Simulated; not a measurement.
# Quasi-harmonic thermodynamics of BeSe (F-43m), part 3 of 3

Wanted: α(T), C_P(T) and B(T) of BeSe in the quasi-harmonic approximation.

Measurements to reproduce:
- bulk modulus 92 GPa near room temperature (given in “High-Throughput Prediction of Finite-Temperature Properties using the Quasi-Harmonic Approximation”, 2016, arXiv:1603.06924)

DFT RPBE, scalar-relativistic, plane waves, PAW.

So far, isothermal bulk modulus at 298 K (GPa): step 7 (the quasi-harmonic study, q-mesh 2×2×2) 67.4. The relaxed cell has a = 5.224 Å (conventional setting).

The database entry behind the starting cell differs from later determinations by our own check (about 1.3 % short), so it need not match the best structure at ambient conditions.

## (8) Phonons on strained cells, q-mesh 4×4×4

Thermal expansion follows from how the free energy of the vibrations (and of the electrons in a metal) changes with strain, so the program makes strained cells, their phonons and a fit in one run.

Input file input.yaml:

```yaml
crystal:
  lattice:
    - [0.0, 2.611894538, 2.611894538]
    - [2.611894538, 0.0, 2.611894538]
    - [2.611894538, 2.611894538, 0.0]
  atoms:
    - { symbol: Be, position: [0.0, 0.0, 0.0] }
    - { symbol: Se, position: [0.25, 0.25, 0.25] }
kpoints:
  mp_grid: { grid: [8, 8, 8] }
hamiltonian:
  xc: rpbe
scf:
  occupations: { method: fixed }
output:
  eigenvalues: true
phonons:
  method: dfpt
  qmesh: [4, 4, 4]
  temperatures: { t_max: 800.0, t_step: 50 }
  thermal_expansion: {}
```

On the command line:

```
$ dft run input.yaml --threads 2 --pin off --max-ram 5120MiB --backend cpu --events-out ev --progress --plain --runs-dir out
```

Numbers of over 12 decimals in the logs are rounded to 6 here.

The program printed:

```text
[...]
Crystal: 2 atoms, lattice volume = 35.637 Å³
Basis set: ecut = 487.2 eV, 893 PW (Γ), exchange–correlation on 54×54×54 points (8 copies of the dense FFT grid, shifted against one another)
Bands: 13, of which v1, the nominal top of the filled ones, is band 9 counted from 1 (8 counted from 0)
Symmetry: 24 space group operations
[...]
k-points: 29 of 512 (time reversal used)
[...]
SCF iter   1: F=—  HF=-5570.371247 eV  |F-HF|=—  |Δ(HF+E_count)|=         —  Δρ=1.66e-3  dr2=5.25e-4  ethr=1.77e-3  ⟨swp⟩=4.9  Hψ=1979  notcnv=0  defer=50
[...]
SCF iter   8: F=-5570.371608 eV  HF=-5570.371608 eV  |F-HF|=2.73e-12  |Δ(HF+E_count)|=  9.09e-13  Δρ=9.28e-8  dr2=4.14e-12  ethr=1.00e-12  ⟨swp⟩=4.7  Hψ=2155  notcnv=0
SCF 1 converged in 8 iterations: F = -5570.371608 eV  dr2 = 4.14e-12
[...]
relax step   1: F+E_penalty+E_count = -5570.37160813 eV  Δ(F+E_penalty+E_count) = +0.000e0 eV  max|allowed force component| = 1.376e-16 eV/Å  Δτ_max = 0.0000 Å  (8 SCF iters, accepted)
SCF converged after 8 iterations
Free energy (F): -5570.371608 eV
[...]
Internal energy: -5570.371608 eV  (E = F + TS)
E sigma→0 (E₀):  -5570.371608 eV
Fermi energy:    6.474479 eV
[...]
--- Stress (GPa, compression-positive) ---
        0.001724      -0.000000      -0.000000
       -0.000000       0.001724       0.000000
       -0.000000       0.000000       0.001724
  P = ⅓ Tr σ = 0.0017 GPa (0.017 kbar)
--- Band table (eV; the first three rows and the last of 29) ---
  k-point 0: bands = [... 5 lower, -7.0069, 6.4745, 6.4745, 6.4745, 10.6455, 11.5483, 11.5483, 11.5483]
  k-point 1: bands = [... 5 lower, -6.8641, 5.2325, 6.2808, 6.2808, 10.9761, 11.8760, 11.8760, 12.4851]
  k-point 2: bands = [... 5 lower, -6.4783, 3.2525, 5.8951, 5.8951, 10.9015, 12.4029, 12.4029, 14.6080]
  k-point 28: bands = [... 5 lower, -5.3276, 2.2500, 2.9371, 3.4249, 12.6746, 13.5389, 13.9559, 14.2594]
── thermal expansion: 3 new cells, 3 in all ──
thermal expansion: relaxation of cell 2
thermal expansion: relaxation of cell 3
── thermal expansion: 2 new cells, 5 in all ──
thermal expansion: relaxation of cell 4
thermal expansion: lower-state search of cell 4
thermal expansion: phonons of cell 4
thermal expansion: relaxation of cell 5
thermal expansion: phonons of cell 5
── thermal expansion: 5 new cells, 10 in all ──
thermal expansion: relaxation of cell 6
thermal expansion: relaxation of cell 7
thermal expansion: relaxation of cell 8
thermal expansion: relaxation of cell 9
thermal expansion: relaxation of cell 10
thermal expansion: phonons of cell 6
thermal expansion: phonons of cell 7
--- Relaxed structure (1 steps of the walk, 1 accepted, 0 SCFs on fresh bases) ---
  F+E_penalty+E_count = -5570.37160813 eV   max|allowed force component| = 1.376e-16 eV/Å
  atoms:
    - { symbol: Be, position: [0.0, 0.0, 0.0] }
    - { symbol: Se, position: [0.25, 0.25, 0.25] }
--- Thermal expansion: 10 cells in 3 rounds, 0 GPa ---
  no lower state was reached at cell 4
  without vibrations: a 3.69381, b 3.69381, c 3.69381 Å, V 35.6375 Å³, B 70.61 GPa
  at 0 K: a 3.70538, b 3.70538, c 3.70538 Å, V 35.9734 Å³, B 68.98 GPa
  zero-point expansion: a +0.313, b +0.313, c +0.313, V +0.943 %
[...]
0.00    3.70538    3.70538    3.70538    35.9734 |    0.00    0.00    0.00    0.00 |   12.70 |     0.000     0.000 |    68.98    68.98
   100.00    3.70568    3.70568    3.70568    35.9824 |    2.35    2.35    2.35    7.06 |   17.85 |    18.891    18.884 |    68.83    68.86
   200.00    3.70731    3.70731    3.70731    36.0297 |    6.27    6.27    6.27   18.80 |   22.70 |    33.249    33.145 |    68.20    68.42
   298.15    3.71006    3.71006    3.71006    36.1101 |    8.63    8.63    8.63   25.90 |       - |    40.747    40.454 |    67.33    67.81
   350.00    3.71180    3.71180    3.71180    36.1609 |    9.40    9.40    9.40   28.21 |   27.13 |    43.063    42.657 |    66.82    67.46
   450.00    3.71549    3.71549    3.71549    36.2689 |   10.40   10.40   10.40   31.21 |   28.96 |    45.892    45.262 |    65.82    66.73
   550.00    3.71949    3.71949    3.71949    36.3861 |   11.06   11.06   11.06   33.19 |   30.35 |    47.572    46.712 |    64.78    65.97
   650.00    3.72370    3.72370    3.72370    36.5099 |   11.56   11.56   11.56   34.68 |   31.46 |    48.685    47.590 |    63.72    65.19
   750.00    3.72809    3.72809    3.72809    36.6390 |   11.97   11.97   11.97   35.91 |   32.42 |    49.493    48.156 |    62.64    64.38
   800.00    3.73034    3.73034    3.73034    36.7054 |   12.16   12.16   12.16   36.48 |   32.85 |    49.828    48.366 |    62.10    63.98
[...]
vibrations' free energy: its fit passes through its cells
  the electrons' free energy at temperature is not in it: every band gap is over 0.83 eV
  free energies summed between the sampled wave vectors
[...]
the FFT grids of the static calculations differ: 27 × 27 × 27, 30 × 30 × 30
  band gaps on the cells' k-points are 2.779 to 2.961 eV
```

Wall time 7.4 min (2 threads of Intel Xeon 6975P-C (Granite Rapids), shared host); peak memory 1 GiB; 12 min of CPU time.

Numbers from this step:

```yaml
volume_expansion_coefficient_at_298_k: 25.90 1e-6/K
c_p_at_298_k: 20.37 J/mol-atom/K
entropy_at_298_k: 22.45 J/mol-atom/K
isothermal_bulk_modulus_at_298_k: 67.33 GPa
grueneisen_parameter_at_298_k: 0.9372
volume_at_298_k: 18.05 Å³/atom
principal_linear_expansion_coefficients_at_298_k: 8.632, 8.632, 8.632 1e-6/K
```

Strained cells of the study; zero-point energy where phonons were solved; the pressures are stresses at a fixed cutoff and can carry an offset from the finite basis. Expansion cells, by row:

| cell | \|a\| (Å) | \|b\| (Å) | \|c\| (Å) | V (Å³/atom) | E - E_lowest (meV/atom) | pressure (GPa) | gap (eV) | zero-point energy (meV/atom) |
| --- | --- | --- | --- | --- | --- | --- | --- | --- |
| 1 | 3.694 | 3.694 | 3.694 | 17.82 | 0 | -0.002 | 2.844 | - |
| 2 | 3.723 | 3.723 | 3.723 | 18.25 | 2.205 | -1.613 | 2.892 | - |
| 3 | 3.664 | 3.664 | 3.664 | 17.4 | 2.283 | 1.766 | 2.792 | - |
| 4 | 3.694 | 3.694 | 3.694 | 17.82 | 0 | -0.017 | 2.844 | 57.98 |
| 5 | 3.712 | 3.712 | 3.712 | 18.09 | 0.892 | -1.042 | 2.875 | 56.89 |
| 6 | 3.727 | 3.727 | 3.727 | 18.3 | 2.766 | -1.797 | 2.898 | 56.04 |
| 7 | 3.743 | 3.743 | 3.743 | 18.55 | 6.143 | -2.619 | 2.924 | 55.08 |
| 8 | 3.657 | 3.657 | 3.657 | 17.3 | 3.539 | 2.221 | 2.779 | - |
| 9 | 3.676 | 3.676 | 3.676 | 17.56 | 0.867 | 1.07 | 2.812 | - |
| 10 | 3.768 | 3.768 | 3.768 | 18.92 | 13.61 | -3.771 | 2.961 | - |

Quasi-harmonic; a, b, c are the run's own cell vectors. Expansion, by row:

| T (K) | a (Å) | b (Å) | c (Å) | alpha (deg) | beta (deg) | gamma (deg) | cell volume (Å³/cell) | alpha_a (1e-6/K) | alpha_b (1e-6/K) | alpha_c (1e-6/K) | alpha_V (1e-6/K) | C_P (J/mol-atom/K) | C_V (J/mol-atom/K) | S (J/mol-atom/K) | B_T (GPa) | B_S (GPa) | Grueneisen | extrapolation | fit error (1e-6/K) |
| --- | --- | --- | --- | --- | --- | --- | --- | --- | --- | --- | --- | --- | --- | --- | --- | --- | --- | --- | --- |
| 0 | 3.705 | 3.705 | 3.705 | 60 | 60 | 60 | 35.97 | 0 | 0 | 0 | 0 | 0 | 0 | 0 | 68.98 | 68.98 | - | 0 | 0 |
| 50 | 3.705 | 3.705 | 3.705 | 60 | 60 | 60 | 35.97 | 0.68 | 0.68 | 0.68 | 2.03 | 3.86 | 3.859 | 1.517 | 68.96 | 68.96 | 0.393 | 0 | 0 |
| 100 | 3.706 | 3.706 | 3.706 | 60 | 60 | 60 | 35.98 | 2.35 | 2.35 | 2.35 | 7.06 | 9.446 | 9.442 | 6.065 | 68.83 | 68.86 | 0.557 | 0 | 0 |
| 150 | 3.706 | 3.706 | 3.706 | 60 | 60 | 60 | 36 | 4.42 | 4.42 | 4.42 | 13.25 | 13.5 | 13.48 | 10.69 | 68.57 | 68.67 | 0.731 | 0 | 0 |
| 200 | 3.707 | 3.707 | 3.707 | 60 | 60 | 60 | 36.03 | 6.27 | 6.27 | 6.27 | 18.8 | 16.62 | 16.57 | 15.02 | 68.2 | 68.42 | 0.84 | 0 | 0.01 |
| 250 | 3.709 | 3.709 | 3.709 | 60 | 60 | 60 | 36.07 | 7.66 | 7.66 | 7.66 | 22.97 | 18.86 | 18.76 | 18.99 | 67.77 | 68.12 | 0.901 | 0 | 0.01 |
| 298.1 | 3.71 | 3.71 | 3.71 | 60 | 60 | 60 | 36.11 | 8.63 | 8.63 | 8.63 | 25.9 | 20.37 | 20.23 | 22.45 | 67.33 | 67.81 | 0.937 | 0 | 0.01 |
| 300 | 3.71 | 3.71 | 3.71 | 60 | 60 | 60 | 36.11 | 8.66 | 8.66 | 8.66 | 25.99 | 20.42 | 20.27 | 22.57 | 67.31 | 67.8 | 0.938 | 0 | 0.01 |
| 350 | 3.712 | 3.712 | 3.712 | 60 | 60 | 60 | 36.16 | 9.4 | 9.4 | 9.4 | 28.21 | 21.53 | 21.33 | 25.81 | 66.82 | 67.46 | 0.962 | 0 | 0.01 |
| 400 | 3.714 | 3.714 | 3.714 | 60 | 60 | 60 | 36.21 | 9.96 | 9.96 | 9.96 | 29.89 | 22.34 | 22.08 | 28.74 | 66.33 | 67.1 | 0.979 | 0 | 0.01 |
| 450 | 3.715 | 3.715 | 3.715 | 60 | 60 | 60 | 36.27 | 10.4 | 10.4 | 10.4 | 31.21 | 22.95 | 22.63 | 31.41 | 65.82 | 66.73 | 0.991 | 0 | 0.01 |
| 500 | 3.717 | 3.717 | 3.717 | 60 | 60 | 60 | 36.33 | 10.76 | 10.76 | 10.76 | 32.28 | 23.41 | 23.04 | 33.85 | 65.3 | 66.36 | 1.001 | 0 | 0.01 |
| 550 | 3.719 | 3.719 | 3.719 | 60 | 60 | 60 | 36.39 | 11.06 | 11.06 | 11.06 | 33.19 | 23.79 | 23.36 | 36.1 | 64.78 | 65.97 | 1.009 | 0 | 0.01 |
| 600 | 3.722 | 3.722 | 3.722 | 60 | 60 | 60 | 36.45 | 11.33 | 11.33 | 11.33 | 33.98 | 24.09 | 23.6 | 38.18 | 64.25 | 65.58 | 1.015 | 0 | 0.01 |
| 650 | 3.724 | 3.724 | 3.724 | 60 | 60 | 60 | 36.51 | 11.56 | 11.56 | 11.56 | 34.68 | 24.34 | 23.8 | 40.12 | 63.72 | 65.19 | 1.021 | 0 | 0.01 |
| 700 | 3.726 | 3.726 | 3.726 | 60 | 60 | 60 | 36.57 | 11.77 | 11.77 | 11.77 | 35.32 | 24.56 | 23.95 | 41.93 | 63.18 | 64.79 | 1.026 | 0 | 0.01 |
| 750 | 3.728 | 3.728 | 3.728 | 60 | 60 | 60 | 36.64 | 11.97 | 11.97 | 11.97 | 35.91 | 24.75 | 24.08 | 43.63 | 62.64 | 64.38 | 1.031 | 0 | 0.02 |
| 800 | 3.73 | 3.73 | 3.73 | 60 | 60 | 60 | 36.71 | 12.16 | 12.16 | 12.16 | 36.48 | 24.91 | 24.18 | 45.24 | 62.1 | 63.98 | 1.035 | 0 | 0.03 |

Expansion coefficient against temperature; values in 1e-6/K:

```csv
temperature (K),volume,principal 1
0,0,0
50,2.03,0.68
100,7.06,2.35
150,13.2,4.42
200,18.8,6.27
250,23.0,7.66
298,25.9,8.63
300,26.0,8.66
350,28.2,9.4
400,29.9,9.96
450,31.2,10.4
500,32.3,10.8
550,33.2,11.1
600,34.0,11.3
650,34.7,11.6
700,35.3,11.8
750,35.9,12.0
800,36.5,12.2
```

Changing the q-mesh (2×2×2 → 4×4×4) takes the volume expansion at 298 K from 23.5 to 25.9 × 10⁻⁶/K and B_T from 67.4 to 67.3 GPa.

## (9) What came out

| Property | Result |
| --- | --- |
| settings of these figures | RPBE, 487.2 eV, k 8×8×8, q 4×4×4 |
| volume expansion coefficient at 298 K | 25.90 1e-6/K |
| C_P at 298 K | 20.37 J/mol-atom/K |
| entropy at 298 K | 22.45 J/mol-atom/K |
| isothermal bulk modulus at 298 K | 67.33 GPa |
| Grüneisen parameter at 298 K | 0.9372 |
| volume at 298 K | 18.05 Å³/atom |
| principal linear expansion coefficients at 298 K | 8.632, 8.632, 8.632 1e-6/K |

Near room temperature BeSe expands by 25.9 × 10⁻⁶/K in volume by RPBE, with C_P = 20.4 J/(mol K) per mole of atoms and B_T = 67.3 GPa. C_P at room temperature is 82 % of the classical 3R an atom, so the stiffest modes are still partly frozen out. A measured bulk modulus near room temperature is 92 GPa (arXiv:1603.06924); the calculated 67.3 GPa differs by -27 %. The table does not say whether its value is isothermal or adiabatic. Changing the q-mesh moves the volume expansion at 298 K between 23.5 and 25.9 × 10⁻⁶/K, while the CPU time spans a factor of 5.0. The interpolation has no quadrupole term, so branches near the zone centre are less sure, since this crystal has sites that are not centres of inversion. The PAW files were made for PBE and are used here under another functional, for which the program regenerates the frozen cores. The cell of these runs is 9 % larger in volume than the database cell; frequencies and all that rests on them shift with it.

[Logs are printed without paths, hosts, clocks, repeated set-up lines and the standing remarks that a program may print on its own settings, such as how far it seeks lower states.]

[Hosts, paths, dates, database ids (printed as entryN), source tags and the programs' standing remarks are cut or masked in the printed files.]

[A step with changed settings may run another functional than the one named; its input shows which.]
